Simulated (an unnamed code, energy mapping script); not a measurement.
# MnO in the rock-salt structure: exchange couplings from total energies

Aim: the exchange couplings of MnO in the rock-salt structure from the energies of a few collinear orders, and the ordering temperature that they give.

Main program and level: unnamed code; PBE with U = 4 eV on Mn d, ortho-atomic projectors; plane waves, U on orthogonalised atomic orbitals unless named otherwise, collinear spin, no spin–orbit coupling.

**Measured values to reproduce.**

For MnO, rocksalt, paramagnetic (bulk crystal, 300 K), “Magnetic-order induced phonon splitting in MnO from far-infrared spectroscopy” (2007, arxiv:0707.0820) quotes earlier work: lattice constant a (cubic lattice constant) 0.44457 ± 2e-05 nm.

For MnO, rock salt (powder), “Magnetic structure determination from the magnetic pair distribution function (mPDF): ground state of MnO” (2014, arxiv:1410.6377) quotes earlier work: ordering temperature (Neel temperature) 118 K [literature value from earlier neutron diffraction studies, not measured on this sample].

This is a report of a sequence of runs, with most program output left out.

### Step 1. Set-up

It takes space group Fm-3m (No. 225, cubic). The conventional cell has a = 4.539 Å, b = 4.539 Å, c = 4.539 Å, α = 90.00°, β = 90.00°, γ = 90.00°. Mn has 6 O at 2.27 Å nearest. O has 6 Mn at 2.27 Å nearest. rocksalt prototype, lattice guessed from radii. Farther neighbours and most contacts between anions are not listed.

This cell was built for the study (rocksalt prototype, lattice guessed from radii), not taken from an experiment; the compound need not form in this structure.

The cell was relaxed beforehand in the unnamed code under PBE with U = 4 eV on Mn d, ortho-atomic projectors, from parallel moments.

A Hubbard U penalises fractional filling of the shell. It raises the cost of virtual hops to the neighbours, so couplings that rest on such hops usually weaken.

### Step 2. Which atoms carry moments

One run in the crystal's own cell, under PBE with U = 3.6 eV on Mn d, ortho-atomic projectors, shows which elements keep a moment. Transition or f elements with 0.3 μB or more enter the spin model; moments induced on other atoms do not.

Input file input.yaml:

```yaml
crystal:
  lattice:
    - [0.0, 2.269462111, 2.269462111]
    - [2.269462111, 0.0, 2.269462111]
    - [2.269462111, 2.269462111, 0.0]
  atoms:
    - { symbol: Mn, position: [0.0, 0.0, 0.0], spin: 4.5 }
    - { symbol: O, position: [0.5, 0.5, 0.5] }
magnetization:
  spin_polarized: true
kpoints:
  mp_grid: { grid: [10, 10, 10] }
hamiltonian:
  xc: pbe
  hubbard:
    sites: [{ species: Mn, l: d, u_eff: 3.6 }]
    projectors: ortho-atomic
scf:
  occupations: { method: fermi_dirac, width: 0.05 }
output:
  eigenvalues: true
```

Started as:

```console
$ dft run input.yaml --threads 4 --pin off --max-ram 8192MiB --backend cpu --events-out ev --progress --plain --runs-dir out
```

It took 0.87 s on 4 threads of Arm Neoverse V2, shared host; peak memory 0.3 GiB.

Spin moment in the sphere by atom:

```tsv
atom	spin moment in the sphere (μB)
Mn1	4.32
O2	0.16
```

The run ends ferromagnetic; Mn carries the moments.

### Step 3. A run to fix the orbital filling

A corrected shell can settle in several orbital fillings. One parallel run, with an occupation width a fifth wider than the orders use, therefore is to supply the occupation matrices. All orders start from them.

input.yaml, the sections that differ from step 2:

```yaml
kpoints:
  mp_grid: { grid: [14, 14, 14] }
hamiltonian:
  xc: pbe
  hubbard:
    sites: [{ species: Mn, l: d, u_eff: 4.0 }]
    projectors: ortho-atomic
scf:
  occupations: { method: fermi_dirac, width: 0.06 }
# crystal, magnetization, output: as in step 2
```

Elapsed: 1.6 s, on 4 threads; peak memory 0.34 GiB.

Read from the output:

```yaml
final_state: ferromagnetic
electrons_in_the_corrected_shells: 5.253 e
largest_moment: 4.329 μB
```

### Step 4. Order 1: parallel, cell A of 4 atoms

Each cell gets its own parallel run on the same mesh, so that most of the mesh error cancels in the differences.

Input file input.yaml:

```yaml
crystal:
  lattice:
    - [0.0, -2.269462111, -2.269462111]
    - [0.0, 2.269462111, -2.269462111]
    - [4.538924222, 0.0, 0.0]
  atoms:
    - { symbol: Mn, position: [0.5, 0.5, 0.5], spin: 4.5 }
    - { symbol: Mn, position: [0.0, 0.0, 0.0], spin: 4.5 }
    - { symbol: O, position: [0.5, 0.5, 0.0] }
    - { symbol: O, position: [0.0, 0.0, 0.5] }
magnetization:
  spin_polarized: true
kpoints:
  mp_grid: { grid: [11, 11, 8] }
hamiltonian:
  xc: pbe
  hubbard:
    sites:
      - { species: Mn, l: d, u_eff: 4.0 }
      - { site: 0, l: d, u_eff: 4.0, starting_ns: [{ spin: up, occupation_matrix: mn1_major }, { spin: down, occupation_matrix: mn1_minor }] }
      - { site: 1, l: d, u_eff: 4.0, starting_ns: [{ spin: up, occupation_matrix: mn1_major }, { spin: down, occupation_matrix: mn1_minor }] }
    projectors: ortho-atomic
    occupation_matrices:
      mn1_major:
        matrix:
          - [0.995, 0.0, 0.0, 0.0, 0.0]
          - [0.0, 0.999, 0.0, 0.0, 0.0]
          - [0.0, 0.0, 0.999, 0.0, 0.0]
          - [0.0, 0.0, 0.0, 0.995, 0.0]
          - [0.0, 0.0, 0.0, 0.0, 0.999]
      mn1_minor:
        matrix:
          - [0.089, 0.0, 0.0, 0.0, 0.0]
          - [0.0, 0.029, 0.0, 0.0, 0.0]
          - [0.0, 0.0, 0.029, 0.0, 0.0]
          - [0.0, 0.0, 0.0, 0.089, 0.0]
          - [0.0, 0.0, 0.0, 0.0, 0.029]
scf:
  occupations: { method: fermi_dirac, width: 0.05 }
output:
  eigenvalues: true
  write_density: true
  write_potential: true
  elf: true
  volumetric_format: npy
```

It took 5 s on 4 threads; peak memory 0.52 GiB.

Spin moment in the sphere by atom:

```tsv
atom	spin moment in the sphere (μB)
Mn1	4.33
Mn2	4.33
O3	0.16
O4	0.16
```

The run ends ferromagnetic.

Spin density in the ac plane of the conventional cell at fractional y = 0.000, with atoms of Mn and O within 0.2 Å of it.

Values in e/Å³, 14 rows by 14 columns, each cell a mean:
```
6.1 2.6 0.5 0.1 0.0 0.0 0.2 0.2 0.1 0.0 0.0 0.2 1.2 4.6
1.6 0.8 0.2 0.1 0.0 0.0 0.0 0.1 0.0 0.0 0.0 0.1 0.5 1.2
0.3 0.2 0.1 0.0 0.0 0.0 0.0 0.0 0.0 0.0 0.0 0.1 0.1 0.2
0.0 0.0 0.0 0.0 0.0 0.1 0.1 0.1 0.1 0.0 0.0 0.0 0.0 0.0
0.0 0.0 0.0 0.0 0.1 0.2 0.5 0.6 0.4 0.1 0.0 0.0 0.0 0.0
0.1 0.1 0.0 0.0 0.2 0.8 2.6 3.5 1.6 0.4 0.1 0.0 0.0 0.1
0.3 0.1 0.0 0.0 0.3 1.6 6.1 8.2 3.4 0.6 0.1 0.0 0.1 0.2
0.2 0.1 0.0 0.0 0.2 1.2 4.6 6.1 2.6 0.5 0.1 0.0 0.0 0.2
0.1 0.0 0.0 0.0 0.1 0.5 1.2 1.6 0.8 0.2 0.1 0.0 0.0 0.0
0.0 0.0 0.0 0.0 0.1 0.1 0.2 0.3 0.2 0.1 0.0 0.0 0.0 0.0
0.1 0.1 0.0 0.0 0.0 0.0 0.0 0.0 0.0 0.0 0.0 0.0 0.1 0.1
0.6 0.4 0.1 0.0 0.0 0.0 0.0 0.0 0.0 0.0 0.0 0.1 0.2 0.5
3.5 1.6 0.4 0.1 0.0 0.0 0.1 0.1 0.1 0.0 0.0 0.2 0.8 2.6
8.2 3.5 0.6 0.1 0.0 0.1 0.2 0.3 0.1 0.0 0.0 0.3 1.6 6.1
```
Columns run along a (4.5 Å), rows up along c (4.5 Å), edges of the conventional cell, whose origin can differ from the input's. Atoms in or near the plane, at fractional coordinates: Mn at (0.50, 0.50), Mn at (0.00, 0.00), O at (0.00, 0.50), O at (0.50, 0.00).

ELF in the ac plane of the conventional cell at fractional y = 0.000, with atoms of Mn and O within 0.2 Å of it. It is the smooth field of the valence electrons, not physical close to the nuclei.

Values, 14 rows by 14 columns, each cell a mean:
```
0.82 0.66 0.33 0.14 0.52 0.80 0.68 0.59 0.77 0.72 0.28 0.17 0.51 0.76
0.56 0.42 0.19 0.12 0.40 0.72 0.79 0.80 0.78 0.59 0.23 0.12 0.30 0.51
0.20 0.15 0.10 0.10 0.21 0.41 0.53 0.55 0.49 0.31 0.13 0.09 0.12 0.18
0.29 0.26 0.18 0.10 0.10 0.12 0.14 0.15 0.14 0.11 0.09 0.13 0.22 0.28
0.74 0.68 0.47 0.18 0.10 0.19 0.33 0.37 0.27 0.13 0.11 0.31 0.59 0.72
0.73 0.79 0.68 0.25 0.16 0.42 0.66 0.71 0.56 0.27 0.14 0.48 0.77 0.77
0.43 0.73 0.74 0.28 0.21 0.56 0.82 0.86 0.72 0.37 0.16 0.55 0.79 0.58
0.57 0.76 0.73 0.27 0.19 0.51 0.77 0.82 0.67 0.33 0.15 0.52 0.79 0.67
0.80 0.78 0.60 0.22 0.13 0.30 0.51 0.56 0.42 0.19 0.13 0.41 0.72 0.80
0.54 0.47 0.31 0.13 0.09 0.12 0.18 0.20 0.15 0.10 0.10 0.20 0.40 0.52
0.15 0.14 0.11 0.09 0.13 0.22 0.28 0.28 0.26 0.18 0.10 0.10 0.13 0.15
0.37 0.26 0.13 0.11 0.31 0.60 0.73 0.75 0.68 0.46 0.18 0.10 0.19 0.32
0.72 0.56 0.26 0.13 0.48 0.78 0.77 0.74 0.80 0.67 0.26 0.15 0.42 0.66
0.87 0.72 0.37 0.15 0.54 0.80 0.57 0.42 0.73 0.74 0.29 0.19 0.56 0.82
```
Columns run along a (4.5 Å), rows up along c (4.5 Å), edges of the conventional cell, whose origin can differ from the input's. Atoms in or near the plane, at fractional coordinates: Mn at (0.50, 0.50), Mn at (0.00, 0.00), O at (0.00, 0.50), O at (0.50, 0.00).

### Step 5. Run 2 (compensated +−; cell A, 4 atoms)

This order reverses 8 of the 12 neighbours at 3.21 Å, 0 of the 6 neighbours at 4.54 Å and 16 of the 24 neighbours at 5.56 Å, counted for an average magnetic atom.

input.yaml, as its differences from that of step 4:

```diff
@@ -7,3 +7,3 @@
     - { symbol: Mn, position: [0.5, 0.5, 0.5], spin: 4.5 }
-    - { symbol: Mn, position: [0.0, 0.0, 0.0], spin: 4.5 }
+    - { symbol: Mn, position: [0.0, 0.0, 0.0], spin: -4.5 }
     - { symbol: O, position: [0.5, 0.5, 0.0] }
@@ -20,3 +20,3 @@
       - { site: 0, l: d, u_eff: 4.0, starting_ns: [{ spin: up, occupation_matrix: mn1_major }, { spin: down, occupation_matrix: mn1_minor }] }
-      - { site: 1, l: d, u_eff: 4.0, starting_ns: [{ spin: up, occupation_matrix: mn1_major }, { spin: down, occupation_matrix: mn1_minor }] }
+      - { site: 1, l: d, u_eff: 4.0, starting_ns: [{ spin: up, occupation_matrix: mn1_minor }, { spin: down, occupation_matrix: mn1_major }] }
     projectors: ortho-atomic
```

Elapsed: 3 s, on 4 threads; peak memory 0.51 GiB; 11 s of CPU time.

Spin moment in the sphere by atom:

```tsv
atom	spin moment in the sphere (μB)
Mn1	4.32
Mn2	-4.32
O3	-0.05
O4	0.05
```

The run ends antiferromagnetic, 44.04 meV a magnetic atom below the parallel order of its cell.

Spin density in the ac plane of the conventional cell at fractional y = 0.000, with atoms of Mn and O within 0.2 Å of it.

Ten even steps from '0' (-8.2 e/Å³) to '9' (8.2 e/Å³), each cell a mean:
```
13445555554442
44445555554444
44445555554444
44455555555444
55555555555555
44555567555544
44455589755544
44455578655544
45555555555554
54555555555544
44445555555444
44445555554444
24445555554443
02445555554441
```
Columns run along a (4.5 Å), rows up along c (4.5 Å), edges of the conventional cell, whose origin can differ from the input's. Atoms in or near the plane, at fractional coordinates: Mn at (0.50, 0.50), Mn at (0.00, 0.00), O at (0.00, 0.50), O at (0.50, 0.00).

ELF in the ac plane of the conventional cell at fractional y = 0.000, with atoms of Mn and O within 0.2 Å of it. It is the smooth field of the valence electrons, not physical close to the nuclei.

Ten even steps from '_' (0.09) to '@' (0.87), each cell a mean:
```
@@##--__++@@##**%%%%::..++%%
**==..__==%%%%@@%%**..__::++
..______..==++++++::______..
::::..__________________..::
%%##==..__..----::____::**%%
%%%%##::__==####++::__==%%%%
==%%%%::..**@@@@%%--__++%%**
**%%%%::..++%%@@##--__++%%##
@@%%**..__::++++==..__==%%@@
++==::______....______..--++
__________..::::::..________
--::____::**%%%%##==..__..::
%%++::__==%%%%%%@@##::__==##
@@##--__++@@**==%%%%::..**@@
```
Columns run along a (4.5 Å), rows up along c (4.5 Å), edges of the conventional cell, whose origin can differ from the input's. Atoms in or near the plane, at fractional coordinates: Mn at (0.50, 0.50), Mn at (0.00, 0.00), O at (0.00, 0.50), O at (0.50, 0.00).

### Step 6. Parallel start in cell B (4 atoms)

The parallel order again, as the reference for this cell.

This run holds the same structure in another cell (c 4.539 → 5.559 Å, α 90.0 → 73.2°, β 90.0 → 73.2°, γ 90.0 → 60.0°).

Input file input.yaml:

```yaml
crystal:
  lattice:
    - [0.0, -2.269462111, -2.269462111]
    - [-2.269462111, 0.0, -2.269462111]
    - [2.269462111, 2.269462111, -4.538924222]
  atoms:
    - { symbol: Mn, position: [0.5, 0.5, 0.5], spin: 4.5 }
    - { symbol: Mn, position: [0.0, 0.0, 0.0], spin: 4.5 }
    - { symbol: O, position: [0.75, 0.75, 0.75] }
    - { symbol: O, position: [0.25, 0.25, 0.25] }
magnetization:
  spin_polarized: true
kpoints:
  mp_grid: { grid: [13, 13, 13] }
hamiltonian:
  xc: pbe
  hubbard:
    sites:
      - { species: Mn, l: d, u_eff: 4.0 }
      - { site: 0, l: d, u_eff: 4.0, starting_ns: [{ spin: up, occupation_matrix: mn1_major }, { spin: down, occupation_matrix: mn1_minor }] }
      - { site: 1, l: d, u_eff: 4.0, starting_ns: [{ spin: up, occupation_matrix: mn1_major }, { spin: down, occupation_matrix: mn1_minor }] }
    projectors: ortho-atomic
    occupation_matrices:
      mn1_major:
        matrix:
          - [0.995, 0.0, 0.0, 0.0, 0.0]
          - [0.0, 0.999, 0.0, 0.0, 0.0]
          - [0.0, 0.0, 0.999, 0.0, 0.0]
          - [0.0, 0.0, 0.0, 0.995, 0.0]
          - [0.0, 0.0, 0.0, 0.0, 0.999]
      mn1_minor:
        matrix:
          - [0.089, 0.0, 0.0, 0.0, 0.0]
          - [0.0, 0.029, 0.0, 0.0, 0.0]
          - [0.0, 0.0, 0.029, 0.0, 0.0]
          - [0.0, 0.0, 0.0, 0.089, 0.0]
          - [0.0, 0.0, 0.0, 0.0, 0.029]
scf:
  occupations: { method: fermi_dirac, width: 0.05 }
output:
  eigenvalues: true
```

It took 9.4 s on 4 threads; peak memory 0.76 GiB; 35 s of CPU time.

The run ends ferromagnetic. For each magnetic atom its energy differs from the parallel run of the first cell by -0.15 meV, an error that one common reference would have brought in.

### Step 7. Compensated +− start in cell B (4 atoms)

This order reverses 6 of the 12 neighbours at 3.21 Å, 6 of the 6 neighbours at 4.54 Å and 12 of the 24 neighbours at 5.56 Å, counted for an average magnetic atom.

input.yaml, as its differences from that of step 6:

```diff
@@ -7,3 +7,3 @@
     - { symbol: Mn, position: [0.5, 0.5, 0.5], spin: 4.5 }
-    - { symbol: Mn, position: [0.0, 0.0, 0.0], spin: 4.5 }
+    - { symbol: Mn, position: [0.0, 0.0, 0.0], spin: -4.5 }
     - { symbol: O, position: [0.75, 0.75, 0.75] }
@@ -20,3 +20,3 @@
       - { site: 0, l: d, u_eff: 4.0, starting_ns: [{ spin: up, occupation_matrix: mn1_major }, { spin: down, occupation_matrix: mn1_minor }] }
-      - { site: 1, l: d, u_eff: 4.0, starting_ns: [{ spin: up, occupation_matrix: mn1_major }, { spin: down, occupation_matrix: mn1_minor }] }
+      - { site: 1, l: d, u_eff: 4.0, starting_ns: [{ spin: up, occupation_matrix: mn1_minor }, { spin: down, occupation_matrix: mn1_major }] }
     projectors: ortho-atomic
```

The job ended after 5.5 s (4 threads; peak memory 0.73 GiB).

The run ends antiferromagnetic, 56.99 meV a magnetic atom below the parallel order of its cell.

### Step 8. Order 5: parallel, cell C of 6 atoms

A new cell needs its own zero of energy.

Input file input.yaml:

```yaml
crystal:
  lattice:
    - [0.0, -2.269462111, -2.269462111]
    - [-4.538924222, 0.0, 0.0]
    - [2.269462111, 4.538924222, -2.269462111]
  atoms:
    - { symbol: Mn, position: [0.666666667, 0.666666667, 0.333333333], spin: 4.5 }
    - { symbol: Mn, position: [0.333333333, 0.333333333, 0.666666667], spin: 4.5 }
    - { symbol: Mn, position: [0.0, 0.0, 0.0], spin: 4.5 }
    - { symbol: O, position: [0.666666667, 0.166666667, 0.333333333] }
    - { symbol: O, position: [0.333333333, 0.833333333, 0.666666667] }
    - { symbol: O, position: [0.0, 0.5, 0.0] }
magnetization:
  spin_polarized: true
kpoints:
  mp_grid: { grid: [12, 12, 12] }
hamiltonian:
  xc: pbe
  hubbard:
    sites:
      - { species: Mn, l: d, u_eff: 4.0 }
      - { site: 0, l: d, u_eff: 4.0, starting_ns: [{ spin: up, occupation_matrix: mn1_major }, { spin: down, occupation_matrix: mn1_minor }] }
      - { site: 1, l: d, u_eff: 4.0, starting_ns: [{ spin: up, occupation_matrix: mn1_major }, { spin: down, occupation_matrix: mn1_minor }] }
      - { site: 2, l: d, u_eff: 4.0, starting_ns: [{ spin: up, occupation_matrix: mn1_major }, { spin: down, occupation_matrix: mn1_minor }] }
    projectors: ortho-atomic
    occupation_matrices:
      mn1_major:
        matrix:
          - [0.995, 0.0, 0.0, 0.0, 0.0]
          - [0.0, 0.999, 0.0, 0.0, 0.0]
          - [0.0, 0.0, 0.999, 0.0, 0.0]
          - [0.0, 0.0, 0.0, 0.995, 0.0]
          - [0.0, 0.0, 0.0, 0.0, 0.999]
      mn1_minor:
        matrix:
          - [0.089, 0.0, 0.0, 0.0, 0.0]
          - [0.0, 0.029, 0.0, 0.0, 0.0]
          - [0.0, 0.0, 0.029, 0.0, 0.0]
          - [0.0, 0.0, 0.0, 0.089, 0.0]
          - [0.0, 0.0, 0.0, 0.0, 0.029]
scf:
  occupations: { method: fermi_dirac, width: 0.05 }
output:
  eigenvalues: true
```

Elapsed: 32 s, on 4 threads; peak memory 1.5 GiB; 2.1 min of CPU time.

The run ends ferromagnetic. For each magnetic atom its energy differs from the parallel run of the first cell by -0.16 meV, an error that one common reference would have brought in.

### Step 9. Order 6: uncompensated ++−, cell C of 6 atoms

This order reverses 6.67 of the 12 neighbours at 3.21 Å, 2.67 of the 6 neighbours at 4.54 Å and 8 of the 24 neighbours at 5.56 Å, counted for an average magnetic atom.

input.yaml, as its differences from that of step 8:

```diff
@@ -8,3 +8,3 @@
     - { symbol: Mn, position: [0.333333333, 0.333333333, 0.666666667], spin: 4.5 }
-    - { symbol: Mn, position: [0.0, 0.0, 0.0], spin: 4.5 }
+    - { symbol: Mn, position: [0.0, 0.0, 0.0], spin: -4.5 }
     - { symbol: O, position: [0.666666667, 0.166666667, 0.333333333] }
@@ -23,3 +23,3 @@
       - { site: 1, l: d, u_eff: 4.0, starting_ns: [{ spin: up, occupation_matrix: mn1_major }, { spin: down, occupation_matrix: mn1_minor }] }
-      - { site: 2, l: d, u_eff: 4.0, starting_ns: [{ spin: up, occupation_matrix: mn1_major }, { spin: down, occupation_matrix: mn1_minor }] }
+      - { site: 2, l: d, u_eff: 4.0, starting_ns: [{ spin: up, occupation_matrix: mn1_minor }, { spin: down, occupation_matrix: mn1_major }] }
     projectors: ortho-atomic
```

Wall time 30 s (4 threads); peak memory 1.5 GiB.

The run ends ferrimagnetic, 49.23 meV a magnetic atom below the parallel order of its cell.

### Step 10. Parallel start in cell D (6 atoms)

This run holds the same structure in another cell (b 4.539 → 3.210 Å, c 5.559 → 7.177 Å, α 114.1 → 102.9°, β 106.8 → 102.9°).

Input file input.yaml:

```yaml
crystal:
  lattice:
    - [0.0, 2.269462111, 2.269462111]
    - [0.0, 2.269462111, -2.269462111]
    - [-6.808386333, -2.269462111, 0.0]
  atoms:
    - { symbol: Mn, position: [0.0, 0.0, 0.0], spin: 4.5 }
    - { symbol: Mn, position: [0.333333333, 0.333333333, 0.666666667], spin: 4.5 }
    - { symbol: Mn, position: [0.666666667, 0.666666667, 0.333333333], spin: 4.5 }
    - { symbol: O, position: [0.833333333, 0.833333333, 0.666666667] }
    - { symbol: O, position: [0.166666667, 0.166666667, 0.333333333] }
    - { symbol: O, position: [0.5, 0.5, 0.0] }
magnetization:
  spin_polarized: true
kpoints:
  mp_grid: { grid: [12, 12, 12] }
hamiltonian:
  xc: pbe
  hubbard:
    sites:
      - { species: Mn, l: d, u_eff: 4.0 }
      - { site: 0, l: d, u_eff: 4.0, starting_ns: [{ spin: up, occupation_matrix: mn1_major }, { spin: down, occupation_matrix: mn1_minor }] }
      - { site: 1, l: d, u_eff: 4.0, starting_ns: [{ spin: up, occupation_matrix: mn1_major }, { spin: down, occupation_matrix: mn1_minor }] }
      - { site: 2, l: d, u_eff: 4.0, starting_ns: [{ spin: up, occupation_matrix: mn1_major }, { spin: down, occupation_matrix: mn1_minor }] }
    projectors: ortho-atomic
    occupation_matrices:
      mn1_major:
        matrix:
          - [0.995, 0.0, 0.0, 0.0, 0.0]
          - [0.0, 0.999, 0.0, 0.0, 0.0]
          - [0.0, 0.0, 0.999, 0.0, 0.0]
          - [0.0, 0.0, 0.0, 0.995, 0.0]
          - [0.0, 0.0, 0.0, 0.0, 0.999]
      mn1_minor:
        matrix:
          - [0.089, 0.0, 0.0, 0.0, 0.0]
          - [0.0, 0.029, 0.0, 0.0, 0.0]
          - [0.0, 0.0, 0.029, 0.0, 0.0]
          - [0.0, 0.0, 0.0, 0.089, 0.0]
          - [0.0, 0.0, 0.0, 0.0, 0.029]
scf:
  occupations: { method: fermi_dirac, width: 0.05 }
output:
  eigenvalues: true
```

Run time: 19 s. Hardware: 4 threads; peak memory 1 GiB; 71 s of CPU time.

The run ends ferromagnetic. For each magnetic atom its energy differs from the parallel run of the first cell by 0.02 meV, an error that one common reference would have brought in.

(Continued in part 2 of 2.)

[Logs and program files are shortened in this print: banners, set-up blocks, solver, clock and traceback lines can be left out without a mark of their own.]

[Logs are printed without paths, hosts, clocks, repeated set-up lines and the standing remarks that a program may print on its own settings, such as how far it seeks lower states.]

[Hosts, paths, dates, database ids (printed as entryN), source tags and the programs' standing remarks are cut or masked in the printed files.]

[Where a cell is said to come from a database of computed structures, the database is the Materials Project.]
